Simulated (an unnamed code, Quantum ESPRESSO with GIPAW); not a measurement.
# Solid-state NMR of SbS2NCl6 by GIPAW

The task is to compute the NMR parameters of SbS2NCl6 site by site.

Calculated with Quantum ESPRESSO with GIPAW 8.0dev (patched build); DFT, PBE, plane-wave PAW (pslibrary 1.0.0 recipes), scalar-relativistic, GIPAW; a patched development version of the program.

### Step 1. The starting structure

It takes space group Immm (No. 71, orthorhombic). The conventional cell has a = 7.070 Å, b = 7.976 Å, c = 9.299 Å, α = 90.00°, β = 90.00°, γ = 90.00°. Nearest to Sb lie 6 Cl at 2.35 to 2.36 Å. Nearest to Cl lie 1 Sb at 2.36 Å. Cl has 1 Sb at 2.35 Å nearest. Nearest to S lie 1 N at 1.46 Å. Nearest to N lie 2 S at 1.46 Å. Farther neighbours and most contacts between anions are not listed.

The cell is an entry of the Crystallography Open Database; it need not be the form that is stable at ambient conditions.

### Step 2. Self-consistent run

GIPAW is a response on top of the ground state, so the wavefunctions come first. Their errors pass straight into the induced current, hence the tight threshold. No empty states are asked for: the response is solved without them. The mesh has a spacing of 0.40 Å⁻¹ at most. The PAW files were made with ld1.x from the pslibrary 1.0.0 recipes, with GIPAW reconstruction switched on.

scf.in reads:

```
&control
  calculation = 'scf'
  prefix = 'x'
  outdir = './tmp/'
  pseudo_dir = './'
/
&system
  ibrav = 0
  nat = 10
  ntyp = 4
  ecutwfc = 55
  ecutrho = 340
  nbnd = 32
/
&electrons
  conv_thr = 1.0d-10
  mixing_beta = 0.7
  electron_maxstep = 100
/
ATOMIC_SPECIES
  Sb 121.760 Sb.pbe-n-kjpaw_psl.1.0.0-gipaw.UPF
  Cl 35.450 Cl.pbe-n-kjpaw_psl.1.0.0-gipaw.UPF
  S 32.060 S.pbe-n-kjpaw_psl.1.0.0-gipaw.UPF
  N 14.007 N.pbe-n-kjpaw_psl.1.0.0-gipaw.UPF
CELL_PARAMETERS angstrom
  -3.53500000 3.98800000 4.64950000
  3.53500000 -3.98800000 4.64950000
  3.53500000 3.98800000 -4.64950000
ATOMIC_POSITIONS crystal
  Sb 0.00000000 0.00000000 0.00000000
  Cl 0.82220000 0.06110000 0.23890000
  Cl 0.17780000 0.41670000 0.23890000
  Cl 0.82220000 0.58330000 0.76110000
  Cl 0.17780000 0.93890000 0.76110000
  Cl 0.70530000 0.00000000 0.70530000
  Cl 0.29470000 0.00000000 0.29470000
  S 0.31660000 0.50000000 0.81660000
  S 0.68340000 0.50000000 0.18340000
  N 0.50000000 0.50000000 0.00000000
K_POINTS automatic
  3 3 3 0 0 0
```

Run with:

```bash
$ mpirun -np 4 pw.x -nk 4 -in scf.in > scf.out
```

The program printed:

```text
[...]
as large as its charge; the limit is 4.5
     Functions over the limit replaced by smooth ones with the moment of the charge, as mend_augmentation asks: 1
     This moves results (see INPUT_PW). Waves and levels in the save fit builds from 8.0dev_s219 on
     using ibrav=0 with symmetry is DISCOURAGED, use correct ibrav instead

     bravais-lattice index     =            0
     lattice parameter (alat)  =      13.3648  a.u.
     unit-cell volume          =    1769.3242 (a.u.)^3
     number of atoms/cell      =           10
     number of atomic types    =            4
     number of electrons       =        64.00
     number of Kohn-Sham states=           32
     kinetic-energy cutoff     =      55.0000  Ry
     charge density cutoff     =     340.0000  Ry
     scf convergence threshold =      1.0E-10
     mixing beta               =       0.7000
     number of iterations used =            8  plain     mixing
     Exchange-correlation= SLA-PW-PBX-PBC
                           (   1   4   3   4   0   0   0)
[...]
Sb                5.00   121.76000     Sb( 1.00)
     Cl                7.00    35.45000     Cl( 1.00)
     S                 6.00    32.06000     S ( 1.00)
     N                 5.00    14.00700     N ( 1.00)

      8 Sym. Ops., with inversion, found
[...]
number of k points=     8
[...]
Dense  grid:   187285 G-vectors     FFT dimensions: (  80,  80,  80)

     Smooth grid:    97669 G-vectors     FFT dimensions: (  64,  64,  64)

     Check: negative core charge=   -0.000002

     Initial potential from superposition of free atoms

     starting charge      63.9992, renormalised to      64.0000
     Starting wfcs are   40 randomized atomic wfcs

     Self-consistent Calculation

     iteration #  1     ecut=    55.00 Ry     beta= 0.70
     Davidson diagonalization with overlap
     ethr =  1.00E-02,  avg # of iterations =  2.0

     Threshold (ethr) on eigenvalues was too large:
     Diagonalizing with lowered threshold

     Davidson diagonalization with overlap
     ethr =  9.83E-04,  avg # of iterations =  2.0

     total energy              =    -984.39263621 Ry
     estimated scf accuracy    <       0.60254025 Ry

     iteration #  2     ecut=    55.00 Ry     beta= 0.70
     Davidson diagonalization with overlap
     ethr =  9.41E-04,  avg # of iterations =  5.4

     total energy              =    -984.47659701 Ry
     estimated scf accuracy    <       0.82122168 Ry

     iteration #  3     ecut=    55.00 Ry     beta= 0.70
[...]
total energy              =    -984.63722882 Ry
     estimated scf accuracy    <       0.03947427 Ry

[...]
total energy              =    -984.65581976 Ry
[...]
iteration # 14     ecut=    55.00 Ry     beta= 0.70
     Davidson diagonalization with overlap
     ethr =  1.07E-12,  avg # of iterations =  5.9

     total energy              =    -984.65581976 Ry
     estimated scf accuracy    <          4.6E-10 Ry

     iteration # 15     ecut=    55.00 Ry     beta= 0.70
     Davidson diagonalization with overlap
     ethr =  7.15E-13,  avg # of iterations =  3.2

     End of self-consistent calculation
     [one-electron energies left out]

!    total energy              =    -984.65581976 Ry
     total all-electron energy =    -20207.715695 Ry
     estimated scf accuracy    <          1.3E-11 Ry

     The total energy is the sum of the following terms:
     one-electron contribution =     -58.03495907 Ry
     hartree contribution      =      57.27597801 Ry
     xc contribution           =     -93.01156129 Ry
     ewald contribution        =    -189.66233348 Ry
     one-center paw contrib.   =    -701.22294392 Ry

     convergence has been achieved in  15 iterations
[...]
JOB DONE.
```

It converged in 15 cycles to an estimated accuracy of 1e-11 Ry, on 8 irreducible k-points.

### Step 3. GIPAW: job nmr

A uniform field breaks periodicity, so gipaw.x applies it as a wave of small q and takes the limit. It solves for the first-order states, builds the induced current and gets the field at each nucleus by Biot–Savart; the PAW spheres add what the smooth waves miss near the nuclei. pawproj makes the reconstruction use the PAW data sets' own projectors.

nmr.in reads:

```
&inputgipaw
  job = 'nmr'
  prefix = 'x'
  tmp_dir = './tmp/'
  restart_mode = 'from_scratch'
  verbosity = 'low'
  q_gipaw = 0.01
  spline_ps = .true.
  conv_threshold = 1.0d-14
  use_nmr_macroscopic_shape = .true.
  pawproj(1) = .true.
  pawproj(2) = .true.
  pawproj(3) = .true.
  pawproj(4) = .true.
/
```

Run with:

```bash
$ mpirun -np 4 gipaw.x -nk 4 -in nmr.in > nmr.out
```

The program printed:

```text
[banner, memory and clock lines left out]
[a note of our patched build left out]

     Parallelizing q-star over 1 images

     IMPORTANT: XC functional enforced from input :
     Exchange-correlation= PBE
                           (   1   4   3   4   0   0   0)
     Any further DFT definition will be discarded
     Please, verify this is what you really want

     In Sb.pbe-n-kjpaw_psl.1.0.0-gipaw.UPF the largest augmentation function (projectors 2 and 5, L = 2) is 12.4 times
     as large as its charge; the limit is 4.5
     Functions over the limit replaced by smooth ones with the moment of the charge, as in the saved run: 1

     Check: negative core charge=   -0.000002
[...]
alpha_pv=     40.5570 eV

     spline_ps is .false., expect some extrapolation errors

     q-space interpolation up to    66.00 Rydberg

     GIPAW job: nmr
     NMR macroscopic correction: yes
             0.6667          0.0000          0.0000
             0.0000          0.6667          0.0000
             0.0000          0.0000          0.6667
[...]
Computing the magnetic susceptibility     isolve=0    ethr=  0.1000E-13
     Starting from scratch
     k-point #    1 of     2      pool #  1
[...]
End of magnetic susceptibility calculation

     f-sum rule (1st term):
           -69.1581         -0.0000         -0.0000
            -0.0000        -69.1815         -0.0000
             0.0000         -0.0000        -69.1349

     f-sum rule (2nd term):
            -1.2671         -0.0000          0.0000
            -0.0000         -1.2325         -0.0000
            -0.0000         -0.0000         -1.2725

     f-sum rule (should be   -70.3948):
           -70.4252         -0.0000         -0.0000
            -0.0000        -70.4140         -0.0000
             0.0000         -0.0000        -70.4074

[... susceptibilities left out ...]
     Contributions to the NMR chemical shifts: -------------------------------

     Macroscopic shape contribution in ppm:                    7.58
             7.6960          0.0000         -0.0000
             0.0000          8.1354         -0.0000
             0.0000          0.0000          6.9202

     Core contribution in ppm:

     Atom  1  Sb  pos: (  0.000000  0.000000  0.000000)  core sigma:        5411.83
     Atom  2  Cl  pos: ( -0.261013  0.563886  0.423641)  core sigma:        1050.85
     Atom  3  Cl  pos: (  0.238820 -0.000000  0.233778)  core sigma:        1050.85
     Atom  4  Cl  pos: (  0.261013  0.563886  0.423641)  core sigma:        1050.85
     Atom  5  Cl  pos: (  0.760846 -0.000000  0.233778)  core sigma:        1050.85
     Atom  6  Cl  pos: ( -0.000000  0.795417  0.000000)  core sigma:        1050.85
     Atom  7  Cl  pos: ( -0.000000  0.332354 -0.000000)  core sigma:        1050.85
     Atom  8  S   pos: (  0.499833  0.357052 -0.000000)  core sigma:         979.79
     Atom  9  S   pos: ( -0.000000  0.206833  0.657419)  core sigma:         979.79
     Atom 10  N   pos: (  0.000000  0.000000  0.657419)  core sigma:         235.78

     Bare contribution in ppm:

     Atom  1  Sb  pos: (  0.000000  0.000000  0.000000)  bare sigma:          -7.17
[...]
Atom  2  Cl  pos: ( -0.261013  0.563886  0.423641)  bare sigma:           8.04
[...]
Atom  3  Cl  pos: (  0.238820 -0.000000  0.233778)  bare sigma:           8.04
[...]
Atom  4  Cl  pos: (  0.261013  0.563886  0.423641)  bare sigma:           8.04
[...]
Atom  5  Cl  pos: (  0.760846 -0.000000  0.233778)  bare sigma:           8.04
[...]
Atom  6  Cl  pos: ( -0.000000  0.795417  0.000000)  bare sigma:           4.41
[...]
Atom  7  Cl  pos: ( -0.000000  0.332354 -0.000000)  bare sigma:           4.41
[...]
Atom  8  S   pos: (  0.499833  0.357052 -0.000000)  bare sigma:           1.42
[...]
Atom  9  S   pos: ( -0.000000  0.206833  0.657419)  bare sigma:           1.42
[...]
Atom 10  N   pos: (  0.000000  0.000000  0.657419)  bare sigma:         -66.53
[...]
Diamagnetic contribution in ppm:

     Atom  1  Sb  pos: (  0.000000  0.000000  0.000000)  dia sigma:          -4.06
[...]
Atom  2  Cl  pos: ( -0.261013  0.563886  0.423641)  dia sigma:          -8.40
[...]
Atom  3  Cl  pos: (  0.238820 -0.000000  0.233778)  dia sigma:          -8.40
[...]
Atom  4  Cl  pos: (  0.261013  0.563886  0.423641)  dia sigma:          -8.40
[...]
Atom  5  Cl  pos: (  0.760846 -0.000000  0.233778)  dia sigma:          -8.40
[...]
Atom  6  Cl  pos: ( -0.000000  0.795417  0.000000)  dia sigma:          -8.41
[...]
Atom  7  Cl  pos: ( -0.000000  0.332354 -0.000000)  dia sigma:          -8.41
[...]
Atom  8  S   pos: (  0.499833  0.357052 -0.000000)  dia sigma:          -5.99
[...]
Atom  9  S   pos: ( -0.000000  0.206833  0.657419)  dia sigma:          -5.99
[...]
Atom 10  N   pos: (  0.000000  0.000000  0.657419)  dia sigma:           6.56
[...]
Paramagnetic contribution in ppm:

     Atom  1  Sb  pos: (  0.000000  0.000000  0.000000)  para sigma:       -3679.01
[...]
Atom  2  Cl  pos: ( -0.261013  0.563886  0.423641)  para sigma:       -1065.62
[...]
Atom  3  Cl  pos: (  0.238820 -0.000000  0.233778)  para sigma:       -1065.62
[...]
Atom  4  Cl  pos: (  0.261013  0.563886  0.423641)  para sigma:       -1065.62
[...]
Atom  5  Cl  pos: (  0.760846 -0.000000  0.233778)  para sigma:       -1065.62
[...]
Atom  6  Cl  pos: ( -0.000000  0.795417  0.000000)  para sigma:       -1101.03
[...]
Atom  7  Cl  pos: ( -0.000000  0.332354 -0.000000)  para sigma:       -1101.03
[...]
Atom  8  S   pos: (  0.499833  0.357052 -0.000000)  para sigma:        -776.75
[...]
Atom  9  S   pos: ( -0.000000  0.206833  0.657419)  para sigma:        -776.75
[...]
Atom 10  N   pos: (  0.000000  0.000000  0.657419)  para sigma:        -199.28
[...]
Paramagnetic US occ-occ contribution in ppm:

     Atom  1  Sb  pos: (  0.000000  0.000000  0.000000)  para_oo sigma:         -10.81
[...]
Atom  2  Cl  pos: ( -0.261013  0.563886  0.423641)  para_oo sigma:          -3.62
[...]
Atom  3  Cl  pos: (  0.238820 -0.000000  0.233778)  para_oo sigma:          -3.62
[...]
Atom  4  Cl  pos: (  0.261013  0.563886  0.423641)  para_oo sigma:          -3.62
[...]
Atom  5  Cl  pos: (  0.760846 -0.000000  0.233778)  para_oo sigma:          -3.62
[...]
Atom  6  Cl  pos: ( -0.000000  0.795417  0.000000)  para_oo sigma:          -3.94
[...]
Atom  7  Cl  pos: ( -0.000000  0.332354 -0.000000)  para_oo sigma:          -3.94
[...]
Atom  8  S   pos: (  0.499833  0.357052 -0.000000)  para_oo sigma:          -9.58
[...]
Atom  9  S   pos: ( -0.000000  0.206833  0.657419)  para_oo sigma:          -9.58
[...]
Atom 10  N   pos: (  0.000000  0.000000  0.657419)  para_oo sigma:          -3.07
[...]
Paramagnetic US L_R Q_R contribution in ppm:

     Atom  1  Sb  pos: (  0.000000  0.000000  0.000000)  para_lq sigma:         781.23
[...]
Atom  2  Cl  pos: ( -0.261013  0.563886  0.423641)  para_lq sigma:         191.75
[...]
Atom  3  Cl  pos: (  0.238820 -0.000000  0.233778)  para_lq sigma:         191.75
[...]
Atom  4  Cl  pos: (  0.261013  0.563886  0.423641)  para_lq sigma:         191.75
[...]
Atom  5  Cl  pos: (  0.760846 -0.000000  0.233778)  para_lq sigma:         191.75
[...]
Atom  6  Cl  pos: ( -0.000000  0.795417  0.000000)  para_lq sigma:         193.37
[...]
Atom  7  Cl  pos: ( -0.000000  0.332354 -0.000000)  para_lq sigma:         193.37
[...]
Atom  8  S   pos: (  0.499833  0.357052 -0.000000)  para_lq sigma:         112.01
[...]
Atom  9  S   pos: ( -0.000000  0.206833  0.657419)  para_lq sigma:         112.01
[...]
Atom 10  N   pos: (  0.000000  0.000000  0.657419)  para_lq sigma:         -48.86
[...]
Total NMR chemical shifts in ppm: ---------------------------------------
     (adopting the Simpson convention for anisotropy and asymmetry)-----------

     Atom  1  Sb  pos: (  0.000000  0.000000  0.000000)  Total sigma:        2499.59
          2463.4302          0.0000          0.0000
             0.0000       2529.9662          0.0000
             0.0000          0.0000       2505.3733

     Sb      1    anisotropy:    -54.24    eta:    0.6801
[...]
Atom  2  Cl  pos: ( -0.261013  0.563886  0.423641)  Total sigma:         180.59
           398.7210          0.0000       -553.2005
             0.0000       -145.1835          0.0000
          -542.8438          0.0000        288.2215

     Cl      2    anisotropy:   1070.53    eta:    0.0871
[...]
Atom  3  Cl  pos: (  0.238820 -0.000000  0.233778)  Total sigma:         180.59
[... its tensor is left out ...]
     Atom  4  Cl  pos: (  0.261013  0.563886  0.423641)  Total sigma:         180.59
[... its tensor is left out ...]
     Atom  5  Cl  pos: (  0.760846 -0.000000  0.233778)  Total sigma:         180.59
[... its tensor is left out ...]
     Atom  6  Cl  pos: ( -0.000000  0.795417  0.000000)  Total sigma:         142.84
          -188.4610          0.0000          0.0000
            -0.0000        832.0605         -0.0000
            -0.0000         -0.0000       -215.0704

     Cl      6    anisotropy:   1033.83    eta:    0.0386
[...]
Atom  7  Cl  pos: ( -0.000000  0.332354 -0.000000)  Total sigma:         142.84
[... its tensor is left out ...]
     Atom  8  S   pos: (  0.499833  0.357052 -0.000000)  Total sigma:         308.48
            -8.2780          0.0000         -0.0000
             0.0000        964.6293         -0.0000
             0.0000          0.0000        -30.9060

     S       8    anisotropy:    984.22    eta:    0.0345
[...]
Atom  9  S   pos: ( -0.000000  0.206833  0.657419)  Total sigma:         308.48
[... its tensor is left out ...]
     Atom 10  N   pos: (  0.000000  0.000000  0.657419)  Total sigma:         -67.82
          -231.0692         -0.0000         -0.0000
            -0.0000        240.7837         -0.0000
            -0.0000         -0.0000       -213.1700

     N      10    anisotropy:    462.90    eta:    0.0580
[...]
```

The f-sum rule is met to 0.030 of 70.4 (0.04 %). Converged shieldings require that this miss be small, but a small miss does not prove them. This build smooths some augmentation functions of the files as it reads them, which, it says, moves results; by how much was not measured here.

From the symmetric part of each tensor, with principal values σ11 ≤ σ22 ≤ σ33: σ_iso is their mean, the span is σ33 − σ11 and the skew 3(σ_iso − σ22)/span. (gipaw.x prints an anisotropy in another convention.)

```csv
site,atom no.,atoms in cell,σ_iso (ppm),span (ppm),skew
Sb,1,1,2492,66,-0.29
Cl(1),2,4,173.0,1101.5,0.89
Cl(2),6,2,135.3,1045.9,0.95
S,8,2,300.9,994.3,0.96
N,10,1,-75.4,471.4,0.92
```

The printed totals hold a macroscopic shape term of 7.6 ppm, which is taken off the shieldings here and below (some reference lines add a sphere's term back, as they say). It is the term of a spherical sample, from the valence susceptibility, a rough estimate, since the susceptibility converges slowly and lacks part of the PAW terms. Differences within the crystal don't depend on it, but shieldings of different compounds can't be compared to better than a few ppm without it.

In this run the largest span is that of Cl(1) (site symmetry m), with principal values -214.6, -153.3 and 886.9 ppm. On S the most shielded direction lies along its short bond to N: a field along the bond can't mix the bonding orbital with those across it, so the paramagnetic term is smallest there.

How the isotropic values are made up (ppm). The core part is that of the free atom's core; bare is the current of the smooth valence states; the last two are what the PAW spheres add to the diamagnetic and the paramagnetic current:

```csv
site,core,bare,"reconstruction, dia","reconstruction, para"
Sb,5411.8,-7.2,-4.1,-2908.6
Cl(1),1050.8,8.0,-8.4,-877.5
Cl(2),1050.8,4.4,-8.4,-911.6
S,979.8,1.4,-6.0,-674.3
N,235.8,-66.5,6.6,-251.2
```

### Step 4. Quadrupolar couplings

14N, 35Cl, 33S and 121Sb have a quadrupole moment, which couples to the field gradient and broadens the lines. The gradient is a property of the ground-state density and needs no response; it is taken from a second code that counts the whole PAW charge. C_Q = eQV_zz/h, with Q = 0.02044 barn for 14N, -0.08112 barn for 35Cl, -0.0694 barn for 33S, -0.543 barn for 121Sb.

This step: DFT, PBE, plane-wave PAW, default files (PAW set soft_2), scalar-relativistic, field gradients (unnamed code), on the same atoms.

The gradients were asked for in a first single point on this cell, whose log ends:

```text
[... set-up, SCF cycles and energies left out ...]
--- PAW observables at the nuclei: V_zz in 10²¹ V/m², potentials from the cell's mean, atoms counted from 1 ---
  atom   1  Sb V_zz =    -1.346398   η = 0.3867   by run symmetry: allowed   C_q = +17.6778 MHz
  atom   2  Cl V_zz =   +23.318255   η = 0.0547   by run symmetry: allowed   C_q = -45.7381 MHz
  atom   3  Cl V_zz =   +23.318255   η = 0.0547   by run symmetry: allowed   C_q = -45.7381 MHz
  atom   4  Cl V_zz =   +23.318255   η = 0.0547   by run symmetry: allowed   C_q = -45.7381 MHz
  atom   5  Cl V_zz =   +23.318255   η = 0.0547   by run symmetry: allowed   C_q = -45.7381 MHz
  atom   6  Cl V_zz =   +24.561357   η = 0.0883   by run symmetry: allowed   C_q = -48.1764 MHz
  atom   7  Cl V_zz =   +24.561357   η = 0.0883   by run symmetry: allowed   C_q = -48.1764 MHz
  atom   8  S  V_zz =   +13.473551   η = 0.0303   by run symmetry: allowed   C_q = -22.6098 MHz
  atom   9  S  V_zz =   +13.473551   η = 0.0303   by run symmetry: allowed   C_q = -22.6098 MHz
  atom  10  N  V_zz =    +0.181133   η = 0.8626   by run symmetry: allowed   C_q = +0.0895 MHz
[the lines on potentials at the nuclei are left out]
```

Run time: 2 s. Hardware: 4 threads of Arm Neoverse V2, shared host; peak memory 0.7 GiB.

(Continued in part 2 of 2.)

[Banner, clock, file and message-heading lines were taken out of the pw.x and gipaw.x logs.]

[Logs are printed without paths, hosts, clocks, repeated set-up lines and the standing remarks that a program may print on its own settings, such as how far it seeks lower states.]

[Hosts, paths, dates, database ids (printed as entryN), source tags and the programs' standing remarks are cut or masked in the printed files.]

[Where no reference line passes its bar on scatter, no shift is given, so a measured shift of this compound may stand uncompared.]
